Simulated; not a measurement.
# Na_i (6-fold void) (−1) in a 56-atom cell of Na2MoO4 (Fd-3m)

Aim: the structure, spin and electronic states of Na_i (6-fold void) in Na2MoO4 (Fd-3m) with charge −1. The model is a cell of 56 host atoms with 1 Na put in.

Main program and level: unnamed code; plane-wave PAW DFT, PBEsol; relaxation and single points of a defect supercell at fixed charge in a uniform background.

### 1. Starting point

The cell holds 57 atoms: 17 Na, 8 Mo and 32 O. Its edges and angles: a = 9.086 Å, b = 9.086 Å, c = 9.086 Å, α = 90.0°, β = 90.0°, γ = 90.0°. It derives from Na2MoO4 (space group Fd-3m). Nearest the centre at fractional (0.397, 0.625, 0.353): Na57 at 0.00 Å, O36 at 1.98 Å, O54 at 1.98 Å, Mo20 at 1.99 Å, Mo22 at 1.99 Å, O49 at 2.19 Å, O26 at 2.19 Å, O30 at 2.37 Å. The cell carries charge −1.

The host's dielectric constants go in as inputs: 2.94 for the electrons alone, 6.43 with the ions, from a response run on this crystal (DFPT, PBEsol) at that run's own cell.

The cell's shortest repeat is 9.1 Å.

The run is spin-polarised, with the moment locked to 2 μB.

### 2. Relaxing the atoms, PBEsol

Random displacements of about 0.05 Å break the site symmetry at the start, so that the relaxation can reach a distorted minimum if there is one. Forces are taken at one point at (¼, ¼, ¼). The cell holds 1 electron more than the neutral one, with a uniform background that keeps it neutral on the whole. The moment is locked at 2 μB to get this spin state; other moments, where tried, are runs of their own.

Contents of qm1_M2.relax/input.yaml:

```yaml
crystal:
  lattice:
    - [9.08573038, 0.0, 0.0]
    - [0.0, 9.08573038, 0.0]
    - [0.0, 0.0, 9.08573038]
  atoms:
    - { symbol: Na, position: [0.125, 0.125, 0.125] }
    - { symbol: Na, position: [0.125, 0.625, 0.625] }
    - { symbol: Na, position: [0.625, 0.125, 0.625] }
    - { symbol: Na, position: [0.625, 0.625, 0.125] }
    - { symbol: Na, position: [0.125, 0.375, 0.375] }
    - { symbol: Na, position: [0.125, 0.875, 0.875] }
    - { symbol: Na, position: [0.625, 0.375, 0.875] }
    - { symbol: Na, position: [0.625, 0.875, 0.375] }
    - { symbol: Na, position: [0.375, 0.375, 0.125] }
    - { symbol: Na, position: [0.375, 0.875, 0.625] }
    - { symbol: Na, position: [0.875, 0.375, 0.625] }
    - { symbol: Na, position: [0.875, 0.875, 0.125] }
    - { symbol: Na, position: [0.375, 0.125, 0.375] }
    - { symbol: Na, position: [0.375, 0.625, 0.875] }
    - { symbol: Na, position: [0.875, 0.125, 0.875] }
    - { symbol: Na, position: [0.875, 0.625, 0.375] }
    - { symbol: Mo, position: [0.0, 0.0, 0.5] }
    - { symbol: Mo, position: [0.0, 0.5, 0.0] }
    - { symbol: Mo, position: [0.5, 0.0, 0.0] }
    - { symbol: Mo, position: [0.5, 0.5, 0.5] }
    - { symbol: Mo, position: [0.25, 0.25, 0.75] }
    - { symbol: Mo, position: [0.25, 0.75, 0.25] }
    - { symbol: Mo, position: [0.75, 0.25, 0.25] }
    - { symbol: Mo, position: [0.75, 0.75, 0.75] }
    - { symbol: O, position: [0.36275759, 0.36275759, 0.86275759] }
    - { symbol: O, position: [0.36275759, 0.86275759, 0.36275759] }
    - { symbol: O, position: [0.86275759, 0.36275759, 0.36275759] }
    - { symbol: O, position: [0.86275759, 0.86275759, 0.86275759] }
    - { symbol: O, position: [0.38724241, 0.11275759, 0.11275759] }
    - { symbol: O, position: [0.38724241, 0.61275759, 0.61275759] }
    - { symbol: O, position: [0.88724241, 0.11275759, 0.61275759] }
    - { symbol: O, position: [0.88724241, 0.61275759, 0.11275759] }
    - { symbol: O, position: [0.11275759, 0.11275759, 0.38724241] }
    - { symbol: O, position: [0.11275759, 0.61275759, 0.88724241] }
    - { symbol: O, position: [0.61275759, 0.11275759, 0.88724241] }
    - { symbol: O, position: [0.61275759, 0.61275759, 0.38724241] }
    - { symbol: O, position: [0.11275759, 0.38724241, 0.11275759] }
    - { symbol: O, position: [0.11275759, 0.88724241, 0.61275759] }
    - { symbol: O, position: [0.61275759, 0.38724241, 0.61275759] }
    - { symbol: O, position: [0.61275759, 0.88724241, 0.11275759] }
    - { symbol: O, position: [0.13724241, 0.13724241, 0.86275759] }
    - { symbol: O, position: [0.13724241, 0.63724241, 0.36275759] }
    - { symbol: O, position: [0.63724241, 0.13724241, 0.36275759] }
    - { symbol: O, position: [0.63724241, 0.63724241, 0.86275759] }
    - { symbol: O, position: [0.13724241, 0.36275759, 0.63724241] }
    - { symbol: O, position: [0.13724241, 0.86275759, 0.13724241] }
    - { symbol: O, position: [0.63724241, 0.36275759, 0.13724241] }
    - { symbol: O, position: [0.63724241, 0.86275759, 0.63724241] }
    - { symbol: O, position: [0.38724241, 0.38724241, 0.38724241] }
    - { symbol: O, position: [0.38724241, 0.88724241, 0.88724241] }
    - { symbol: O, position: [0.88724241, 0.38724241, 0.88724241] }
    - { symbol: O, position: [0.88724241, 0.88724241, 0.38724241] }
    - { symbol: O, position: [0.36275759, 0.13724241, 0.63724241] }
    - { symbol: O, position: [0.36275759, 0.63724241, 0.13724241] }
    - { symbol: O, position: [0.86275759, 0.13724241, 0.13724241] }
    - { symbol: O, position: [0.86275759, 0.63724241, 0.63724241] }
  supercell: [1, 1, 1]
  defects:
    - { interstitial: { symbol: Na, position: [0.397476, 0.625, 0.352524] } }
total_charge: -1
basis:
  ecutwfc: 420
  xc_grid: 2
hamiltonian:
  xc: pbesol
kpoints:
  mp_grid: { grid: [1, 1, 1], shift: [0.25, 0.25, 0.25] }
magnetization:
  spin_polarized: true
  initial_magnetization: 2
  spin_locking: { lock_magnetization: hard }
scf:
  occupations: { method: fixed }
  max_iter: 60
output:
  forces: true
  charged_corrections: { epsilon: 2.94, static_epsilon: 6.43 }
relax:
  f_tol: 0.02
  max_steps: 80
  random_displacement: { amplitude: 0.05, seed: 7116 }
checkpoint:
  write: "../qm1_M2.relax.run"
  compress: false
  write_wavefunctions: true
  write_every: 100000
```

Launch:

```bash
$ dft run input.yaml --threads 4 --pin off --max-ram 7536MiB --backend cpu --events-out ev --progress --plain --runs-dir out
```

Numbers of over 12 decimals in the logs are rounded to 6 here.

The program printed:

```text
[... repeated set-up lines and file paths are left out, and long positions are rounded to six places ...]
Engine: dft, x86_64-unknown-linux-gnu
Pseudopotentials: kind: paw
Pseudopotential: Na, paw, valence charge 9, recommended cutoff 420 eV (normal), Na.paw
Pseudopotential: Mo, paw, valence charge 14, recommended cutoff 420 eV (normal), Mo.paw
Pseudopotential: O, paw, valence charge 6, recommended cutoff 420 eV (normal), O.paw
Functional definition: PBEsol
  exchange = pbesol_x
  correlation = pbesol_c
Crystal: 57 atoms, lattice volume = 750.032 Å³
Basis set: ecut = 420 eV, 14771 PW (Γ), exchange–correlation on 128×128×128 points (8 copies of the dense FFT grid, shifted against one another)
Bands: 287, of which v1, the nominal top of the filled ones, is band 229 counted from 1 (228 counted from 0)
Symmetry: 1 space group operations
k-points: 1
Non-local potential: Na, projectors of the file, l = 0: 3, l = 1: 2, l = 2: 1
Non-local potential: Mo, projectors of the file, l = 0: 3, l = 1: 2, l = 2: 2, l = 3: 1
Non-local potential: O, projectors of the file, l = 0: 2, l = 1: 2, l = 2: 1
PAW form: soft (Blöchl's): semilocal exchange-correlation on the pseudo side does not see the compensation charge
PAW frozen core: Na, regenerated for the run's functional, and the local potential with it (the file was generated under x = pbe(κ = 0.804, μ = 0.219515), c = pbe(β = 0.066725))
PAW frozen core: Mo, regenerated for the run's functional, and the local potential with it (the file was generated under x = pbe(κ = 0.804, μ = 0.219515), c = pbe(β = 0.066725))
PAW frozen core: O, regenerated for the run's functional, and the local potential with it (the file was generated under x = pbe(κ = 0.804, μ = 0.219515), c = pbe(β = 0.066725))
PAW one-centre angular grid: Na, 110 points (default); XC on 64 Gauss nodes
PAW one-centre angular grid: Mo, 590 points (default); XC on 64 Gauss nodes
PAW one-centre angular grid: O, 110 points (default); XC on 64 Gauss nodes
Initial density: superposition of atomic densities (chi_scale 0.1, normalization cell, long waves kept (reshape's long-wave potential 0.44 eV rms))
Starting moments: Σ|m| = 2 μB on 57 of 57 sites
Initial wavefunctions: pseudopotential atomic-orbital guess
Functional: x = pbesol(κ = 0.804, μ = 0.123457), c = pbesol(β = 0.046)
SCF iter   1: F=—  HF=-82307.417282 eV  |F-HF|=—  |Δ(HF+E_count)|=         —  Δρ=6.77e-2 (↑6.47e-2 ↓6.77e-2)  dr2=2.70e2  dr2_m=3.25e-1  M=2.000 μB ∫|m|=2.016 μB  β_m=0.30  ethr=3.10e-3  ⟨swp⟩=5.0  Hψ=1680  notcnv=0  defer=102
preconditioner: auto → Resta (q_TF=auto, 2.513 Å⁻¹)  ε∞=3.9  [insulator: Δε(μ)=0.133 eV  Ē_g=12.464 eV  n_scr=202 (ndim 8)  ℏωp=21.3 eV  f_vac=0.000  ε∞_Penn≈3.9]
spin=Collinear: Resta preconditioning applied to the charge; magnetization (m = ρ↑ − ρ↓) channel mixes plain (no charge-response kernel on spin).
SCF iter   2: F=—  HF=-82254.564169 eV  |F-HF|=—  |Δ(HF+E_count)|=    5.29e1  Δρ=3.51e-2 (↑3.44e-2 ↓3.51e-2)  dr2=6.63e1  dr2_m=4.69e-1  M=2.000 μB ∫|m|=2.083 μB  β_m=0.41  ethr=3.10e-3  ⟨swp⟩=3.0  Hψ=1084  notcnv=0  defer=110
SCF iter   3: F=—  HF=-82238.815960 eV  |F-HF|=—  |Δ(HF+E_count)|=    1.57e1  Δρ=2.17e-2 (↑2.17e-2 ↓1.50e-2)  dr2=1.32e1  dr2_m=3.55e-1  M=2.000 μB ∫|m|=2.091 μB  β_m=0.45  ethr=3.10e-3  ⟨swp⟩=4.5  Hψ=1267  notcnv=0  defer=103
SCF iter   4: F=—  HF=-82236.992907 eV  |F-HF|=—  |Δ(HF+E_count)|=    1.82e0  Δρ=1.51e-2 (↑1.51e-2 ↓8.89e-3)  dr2=8.48e0  dr2_m=2.39e-1  M=2.000 μB ∫|m|=2.096 μB  β_m=0.44  ethr=2.88e-3  ⟨swp⟩=3.5  Hψ=1162  notcnv=0  defer=103
SCF iter   5: F=—  HF=-82236.273514 eV  |F-HF|=—  |Δ(HF+E_count)|=   7.19e-1  Δρ=1.82e-2 (↑1.82e-2 ↓4.66e-3)  dr2=8.86e0  dr2_m=5.07e-1  M=2.000 μB ∫|m|=2.173 μB  β_m=0.44  ethr=1.85e-3  ⟨swp⟩=2.5  Hψ=943  notcnv=0  defer=106
SCF iter   6: F=—  HF=-82235.764958 eV  |F-HF|=—  |Δ(HF+E_count)|=   5.09e-1  Δρ=1.67e-2 (↑1.67e-2 ↓3.39e-3)  dr2=6.75e0  dr2_m=4.41e-1  M=2.000 μB ∫|m|=2.197 μB  β_m=0.40  ethr=1.85e-3  ⟨swp⟩=2.0  Hψ=560  notcnv=0  defer=104
SCF iter   7: F=—  HF=-82235.875714 eV  |F-HF|=—  |Δ(HF+E_count)|=   1.11e-1  Δρ=1.77e-2 (↑1.77e-2 ↓2.95e-3)  dr2=6.45e0  dr2_m=4.69e-1  M=2.000 μB ∫|m|=2.219 μB  β_m=0.29  ethr=1.47e-3  ⟨swp⟩=3.0  Hψ=565  notcnv=0  defer=111
SCF iter   8: F=—  HF=-82235.527542 eV  |F-HF|=—  |Δ(HF+E_count)|=   3.48e-1  Δρ=1.42e-2 (↑1.42e-2 ↓1.66e-3)  dr2=4.83e0  dr2_m=3.25e-1  M=2.000 μB ∫|m|=2.163 μB  β_m=0.32  ethr=1.41e-3  ⟨swp⟩=2.5  Hψ=570  notcnv=0  defer=102
SCF iter   9: F=—  HF=-82235.455242 eV  |F-HF|=—  |Δ(HF+E_count)|=   7.23e-2  Δρ=7.57e-3 (↑7.57e-3 ↓1.29e-3)  dr2=1.17e0  dr2_m=9.38e-2  M=2.000 μB ∫|m|=2.111 μB  β_m=0.33  ethr=1.06e-3  ⟨swp⟩=1.5  Hψ=563  notcnv=0  defer=101
SCF iter  10: F=—  HF=-82235.430899 eV  |F-HF|=—  |Δ(HF+E_count)|=   2.43e-2  Δρ=4.79e-3 (↑4.79e-3 ↓1.09e-3)  dr2=3.68e-1  dr2_m=3.77e-2  M=2.000 μB ∫|m|=2.087 μB  β_m=0.35  ethr=2.56e-4  ⟨swp⟩=2.0  Hψ=486  notcnv=0  defer=104
SCF iter  11: F=—  HF=-82235.438073 eV  |F-HF|=—  |Δ(HF+E_count)|=   7.17e-3  Δρ=8.60e-3 (↑8.60e-3 ↓7.29e-4)  dr2=1.24e0  dr2_m=1.23e-1  M=2.000 μB ∫|m|=2.114 μB  β_m=0.40  ethr=8.04e-5  ⟨swp⟩=1.5  Hψ=563  notcnv=0  defer=99  recentre
SCF iter  12: F=—  HF=-82235.455281 eV  |F-HF|=—  |Δ(HF+E_count)|=   1.72e-2  Δρ=6.49e-3 (↑6.49e-3 ↓7.14e-4)  dr2=9.02e-1  dr2_m=7.19e-2  M=2.000 μB ∫|m|=2.113 μB  β_m=0.32  ethr=8.04e-5  ⟨swp⟩=3.0  Hψ=549  notcnv=0  defer=111
SCF iter  13: F=—  HF=-82235.453424 eV  |F-HF|=—  |Δ(HF+E_count)|=   1.86e-3  Δρ=5.57e-3 (↑5.57e-3 ↓3.68e-4)  dr2=6.10e-1  dr2_m=5.26e-2  M=2.000 μB ∫|m|=2.115 μB  β_m=0.27  ethr=8.04e-5  ⟨swp⟩=2.0  Hψ=551  notcnv=0  defer=100
SCF iter  14: F=—  HF=-82235.446465 eV  |F-HF|=—  |Δ(HF+E_count)|=   6.96e-3  Δρ=5.08e-3 (↑5.08e-3 ↓2.37e-4)  dr2=4.80e-1  dr2_m=4.36e-2  M=2.000 μB ∫|m|=2.115 μB  β_m=0.24  ethr=8.04e-5  ⟨swp⟩=1.5  Hψ=567  notcnv=0  defer=92
SCF iter  15: F=—  HF=-82235.435603 eV  |F-HF|=—  |Δ(HF+E_count)|=   1.09e-2  Δρ=3.63e-3 (↑3.63e-3 ↓2.10e-4)  dr2=2.18e-1  dr2_m=2.25e-2  M=2.000 μB ∫|m|=2.103 μB  β_m=0.23  ethr=8.04e-5  ⟨swp⟩=1.0  Hψ=488  notcnv=0  defer=93
SCF iter  16: F=—  HF=-82235.430953 eV  |F-HF|=—  |Δ(HF+E_count)|=   4.65e-3  Δρ=1.99e-3 (↑1.99e-3 ↓2.36e-4)  dr2=6.80e-2  dr2_m=6.74e-3  M=2.000 μB ∫|m|=2.092 μB  β_m=0.25  ethr=4.75e-5  ⟨swp⟩=1.0  Hψ=488  notcnv=0  defer=94
SCF iter  17: F=—  HF=-82235.433093 eV  |F-HF|=—  |Δ(HF+E_count)|=   2.14e-3  Δρ=3.68e-3 (↑3.68e-3 ↓2.48e-4)  dr2=2.01e-1  dr2_m=2.23e-2  M=2.000 μB ∫|m|=2.095 μB  β_m=0.18  ethr=1.48e-5  ⟨swp⟩=2.5  Hψ=743  notcnv=0  defer=112  recentre
[...]
relax step   8: F+E_penalty+E_count = -82240.04037092 eV  Δ(F+E_penalty+E_count) = -8.960e-5 eV  max|allowed force component| = 2.463e-2 eV/Å  Δτ_max = 0.0125 Å  (10 SCF iters, accepted)
SCF iter   1: F=—  HF=-82240.039133 eV  |F-HF|=—  |Δ(HF+E_count)|=         —  Δρ=2.63e-4 (↑2.63e-4 ↓1.92e-4)  dr2=1.64e-3  dr2_m=7.44e-5  M=2.000 μB ∫|m|=2.111 μB  β_m=0.30  ethr=2.19e-6  ⟨swp⟩=4.0  Hψ=1048  notcnv=0  defer=112
SCF iter   2: F=—  HF=-82240.039109 eV  |F-HF|=—  |Δ(HF+E_count)|=   2.42e-5  Δρ=3.45e-4 (↑3.45e-4 ↓1.37e-4)  dr2=2.96e-3  dr2_m=1.59e-4  M=2.000 μB ∫|m|=2.110 μB  β_m=0.25  ethr=3.57e-7  ⟨swp⟩=1.5  Hψ=616  notcnv=0  defer=90
SCF iter   3: F=—  HF=-82240.039006 eV  |F-HF|=—  |Δ(HF+E_count)|=   1.03e-4  Δρ=1.70e-4 (↑1.70e-4 ↓1.21e-4)  dr2=6.49e-4  dr2_m=3.15e-5  M=2.000 μB ∫|m|=2.110 μB  β_m=0.28  ethr=3.57e-7  ⟨swp⟩=2.0  Hψ=580  notcnv=0  defer=90
SCF iter   4: F=—  HF=-82240.038917 eV  |F-HF|=—  |Δ(HF+E_count)|=   8.92e-5  Δρ=6.49e-5 (↑6.49e-5 ↓6.07e-5)  dr2=9.35e-5  dr2_m=2.60e-6  M=2.000 μB ∫|m|=2.111 μB  β_m=0.29  ethr=1.42e-7  ⟨swp⟩=1.5  Hψ=487  notcnv=0  defer=88
SCF iter   5: F=—  HF=-82240.040696 eV  |F-HF|=—  |Δ(HF+E_count)|=   1.78e-3  Δρ=3.20e-5 (↑3.20e-5 ↓1.45e-5)  dr2=2.13e-5  dr2_m=1.41e-6  M=2.000 μB ∫|m|=2.110 μB  β_m=0.25  ethr=2.04e-8  ⟨swp⟩=2.0  Hψ=843  notcnv=0  defer=88
SCF iter   6: F=—  HF=-82240.040694 eV  |F-HF|=—  |Δ(HF+E_count)|=   1.85e-6  Δρ=1.17e-5 (↑1.17e-5 ↓9.92e-6)  dr2=2.01e-6  dr2_m=1.37e-7  M=2.000 μB ∫|m|=2.110 μB  β_m=0.57  ethr=4.64e-9  ⟨swp⟩=2.0  Hψ=571  notcnv=0  defer=88
SCF iter   7: F=—  HF=-82240.040695 eV  |F-HF|=—  |Δ(HF+E_count)|=   7.88e-7  Δρ=9.00e-6 (↑9.00e-6 ↓6.38e-6)  dr2=2.47e-6  dr2_m=5.97e-8  M=2.000 μB ∫|m|=2.110 μB  β_m=0.57  ethr=4.40e-10  ⟨swp⟩=2.0  Hψ=907  notcnv=0  defer=88
SCF iter   8: F=—  HF=-82240.040695 eV  |F-HF|=—  |Δ(HF+E_count)|=   1.61e-7  Δρ=2.32e-6 (↑2.32e-6 ↓1.52e-6)  dr2=1.71e-7  dr2_m=3.82e-9  M=2.000 μB ∫|m|=2.110 μB  β_m=0.57  ethr=4.40e-10  ⟨swp⟩=2.0  Hψ=680  notcnv=0  defer=88
iter 9 did not close the SCF: its close was put off for a magnetic moment that had not settled (scf_convergence_deferred on its scf_iter line)
SCF iter   9: F=-82240.040695 eV  HF=-82240.040695 eV  |F-HF|=1.62e-8  |Δ(HF+E_count)|=   5.60e-9  Δρ=1.15e-6 (↑1.15e-6 ↓8.52e-7)  dr2=3.32e-8  dr2_m=1.40e-9  M=2.000 μB ∫|m|=2.110 μB  β_m=0.57  ethr=2.18e-11  ⟨swp⟩=3.0  Hψ=1416  notcnv=0
SCF iter  10: F=-82240.040695 eV  HF=-82240.040695 eV  |F-HF|=4.67e-9  |Δ(HF+E_count)|=   2.59e-9  Δρ=7.86e-7 (↑7.86e-7 ↓3.78e-7)  dr2=1.07e-8  dr2_m=9.64e-10  M=2.000 μB ∫|m|=2.110 μB  ethr=7.26e-12  ⟨swp⟩=1.0  Hψ=1268  notcnv=0
SCF 9 converged in 10 iterations: F = -82240.040695 eV  dr2 = 1.07e-8
relax step   9: F+E_penalty+E_count = -82240.04069508 eV  Δ(F+E_penalty+E_count) = -3.242e-4 eV  max|allowed force component| = 1.073e-2 eV/Å  Δτ_max = 0.0048 Å  (10 SCF iters, accepted)
NSCF: frozen V_eff on 1 k-points
the band table was solved once a step of the walk had ended and its energy, with any forces and stress, was formed, with the checks that follow a solve (2252 applications of the Hamiltonian). They found nothing against the state; [...]
SCF converged after 10 iterations
Stability checked in part: among states of this total moment the steps that led to this state did not find it unstable. No probe was made; neither looks for a lower state of another moment (fixed_total_moment; see scf.lower_state_search)
Magnetization: 2.0000 μB (230.0000 up, 228.0000 down)
Absolute magnetization: 2.1196 μB (∫|ρ↑−ρ↓|, with the PAW one-centre terms)
Spin contamination: 0.0048 ħ² per cell (⟨S²⟩ above its minimum at these occupations)
Per-site moments (μB) at R_I (Å): [(0.000441841, 0.919450), (0.00141144, 0.976554), (0.000437367, 0.919350), [... 54 left out ...]
Free energy (F): -82240.040695 eV
Harris-Foulkes:  -82240.040695 eV  (|F-HF|=4.67e-9)
Internal energy: -82240.040695 eV  (E = F + TS)
E sigma→0 (E₀):  -82240.040695 eV
Fermi energy:    8.646285 (↑ 8.646285, ↓ 4.984354) eV
--- Per-component energies (eV) ---
  E_band       = -5600.005597
  E_kinetic    = 11167.090722
  E_local      = -42563.450275  (includes V_loc(G=0)·N_el)
  E_nonlocal   = 4668.648712
  E_hartree    = 14869.176951
  E_xc         = -4441.396141
  E_vxc        = -5659.211717  (∫ρ·V_xc dr)
  E_paw        = -34324.201355  (= ΣΔE_a)
  E_vpaw       = -2951.516686  (= ΣTr[D̂ρ^β])
  E_aug_tail   = 0.079526  (compensation charges beyond the density's cutoff)
  E_ewald      = -31619.722236
  E_core_change = 3.733402  (= ΣΔE_core)
  E_smearing   = -0.000000  (= −TS)
  E_closure    = -0.000000  (closes the sum)
  E_deformation_potential = -14.272951  (in the stress; not in F)
  Σ components = -82240.040695   (vs F -82240.040695, Δ=0.00e0)
--- Forces (eV/Å), atoms counted from 1 ---
  atom   1  Na    -0.00004828     0.00007275     0.00028940
  atom   2  Na     0.00065039    -0.00003496    -0.00081915
  [... 1 atom left out ...]
  atom   4  Na    -0.00040062     0.00008878     0.00096731
  [... 15 atoms left out ...]
  atom  20  Mo     0.00152829    -0.00695341     0.01051264
  [... 1 atom left out ...]
  atom  22  Mo    -0.00321346     0.00157009     0.00036286
  [... 3 atoms left out ...]
  atom  26  O     -0.00644268    -0.00442237    -0.00685626
  [... 3 atoms left out ...]
  atom  30  O     -0.00174974     0.00441255    -0.00001784
  [... 5 atoms left out ...]
  atom  36  O      0.00252243     0.00213551    -0.00464637
  [... 5 atoms left out ...]
  atom  42  O      0.00255253     0.00315344    -0.00378661
  [... 6 atoms left out ...]
  atom  49  O     -0.00030055     0.00078356    -0.00244169
  [... 4 atoms left out ...]
  atom  54  O     -0.00173765     0.00172948     0.00084253
  [... 2 atoms left out ...]
  atom  57  Na     0.00232749     0.00081738    -0.00266479
  max |Σ_I F_I| component: 1.73e-4 eV/Å
--- Charged-cell corrections in eV (Makov–Payne, q = -1.000 e, ε = 6.430) ---
  F (periodic)     = -82240.040695  (uncorrected; the corrections below are reported, never added to it)
  E_corr1          = +0.349668  (monopole, q²α_M/2εL)
  F Makov-Payne    = -82239.691027  (F + E_corr1; no measured alignment; for a localised charge, not one spread in a band: unchecked)
  no potential alignment in this run, which stands beside a crystal: run the host's input off dft write-host-input, and read the two finished runs by dft place-levels (neither reads a slab, a wire or a sheet, whose cell leaves a vacuum)
--- Band table (eV) ---
  k-point 0 ↑: bands = ["-55.8954", "-55.8933", "-55.8256", "-55.8251", [... 279 left out ...] "14.6692", "14.7024", "14.8055", "14.8696"]
  k-point 0 ↓: bands = ["-55.8745", "-55.8717", "-55.7834", "-55.7829", [... 279 left out ...] "14.7010", "14.7440", "14.8417", "14.8884"]
--- Relaxed structure (9 steps of the walk, 8 accepted, 0 SCFs on fresh bases) ---
  F+E_penalty+E_count = -82240.04069508 eV   max|allowed force component| = 1.073e-2 eV/Å
  atoms:
    - { symbol: Na, position: [0.120001, 0.138359, 0.120913] }
    - { symbol: Na, position: [0.130441, 0.624671, 0.620966] }
    [... 1 atom left out ...]
    - { symbol: Na, position: [0.627034, 0.624737, 0.124252] }
    [... 15 atoms left out ...]
    - { symbol: Mo, position: [0.525152, 0.472415, 0.540773] }
    [... 1 atom left out ...]
    - { symbol: Mo, position: [0.211054, 0.777361, 0.226471] }
    [... 3 atoms left out ...]
    - { symbol: O, position: [0.344274, 0.870313, 0.348451] }
    [... 3 atoms left out ...]
    - { symbol: O, position: [0.396849, 0.603963, 0.622843] }
    [... 5 atoms left out ...]
    - { symbol: O, position: [0.624996, 0.593692, 0.411161] }
    [... 5 atoms left out ...]
    - { symbol: O, position: [0.128752, 0.645520, 0.354500] }
    [... 6 atoms left out ...]
    - { symbol: O, position: [0.403452, 0.378784, 0.407847] }
    [... 4 atoms left out ...]
    - { symbol: O, position: [0.340442, 0.655941, 0.126339] }
    [... 2 atoms left out ...]
    - { symbol: Na, position: [0.387896, 0.624158, 0.363154] }
```

It took 1.8 min on 4 threads of Intel Xeon 6975P-C (Granite Rapids), shared host; peak memory 2.5 GiB; 6.8 min of CPU time.

Relaxation path:

| step | energy less that of the first step (eV) | largest force component (eV/Å) |
| --- | --- | --- |
| 1 | 0.0000 | 5.9772 |
| 2 | -3.2721 | 2.1685 |
| 3 | -4.3982 | 0.4956 |
| 4 | -4.5552 | 0.4031 |
| 5 | -4.4369 | 0.9076 |
| 6 | -4.6062 | 0.1048 |
| 7 | -4.6096 | 0.0348 |
| 8 | -4.6097 | 0.0246 |
| 9 | -4.6100 | 0.0107 |

Relaxation step 5 was tried and not accepted.

The atoms that moved most (Å, from the sites as typed, ahead of the random displacement, the mean shift of all atoms taken out):

| atom | dx | dy | dz | length |
| --- | --- | --- | --- | --- |
| Mo20 | 0.226 | -0.248 | 0.360 | 0.492 |
| Mo22 | -0.357 | 0.252 | -0.224 | 0.491 |
| O39 | 0.284 | -0.284 | 0.276 | 0.487 |
| O46 | -0.275 | 0.285 | -0.284 | 0.487 |
| O54 | -0.206 | 0.173 | -0.109 | 0.290 |
| O36 | 0.108 | -0.170 | 0.207 | 0.289 |
| O49 | 0.144 | -0.074 | 0.177 | 0.240 |
| O26 | -0.171 | 0.072 | -0.140 | 0.232 |

The largest force component ends at 0.0107 eV/Å, within the tolerance of 0.02 eV/Å. The energy fell by 4.61 eV, counted from the randomly displaced start.

Neighbours of Na57 at the end:

| atom | distance (Å) |
| --- | --- |
| O54 | 2.213 |
| O36 | 2.215 |
| O49 | 2.270 |
| O26 | 2.275 |
| O42 | 2.364 |
| O30 | 2.368 |
| Mo20 | 2.462 |
| Mo22 | 2.462 |

(Part 1 of 2 ends here.)

[Logs are printed without paths, hosts, clocks, repeated set-up lines and the standing remarks that a program may print on its own settings, such as how far it seeks lower states.]

[Hosts, paths, dates, database ids (printed as entryN), source tags and the programs' standing remarks are cut or masked in the printed files.]

[A defect's name tells the site on which it was built; relaxed atoms can leave that site.]

[For some hosts the program warned that the k-mesh of the response run may be too coarse for force constants and the static dielectric constant; such warnings are not shown here.]
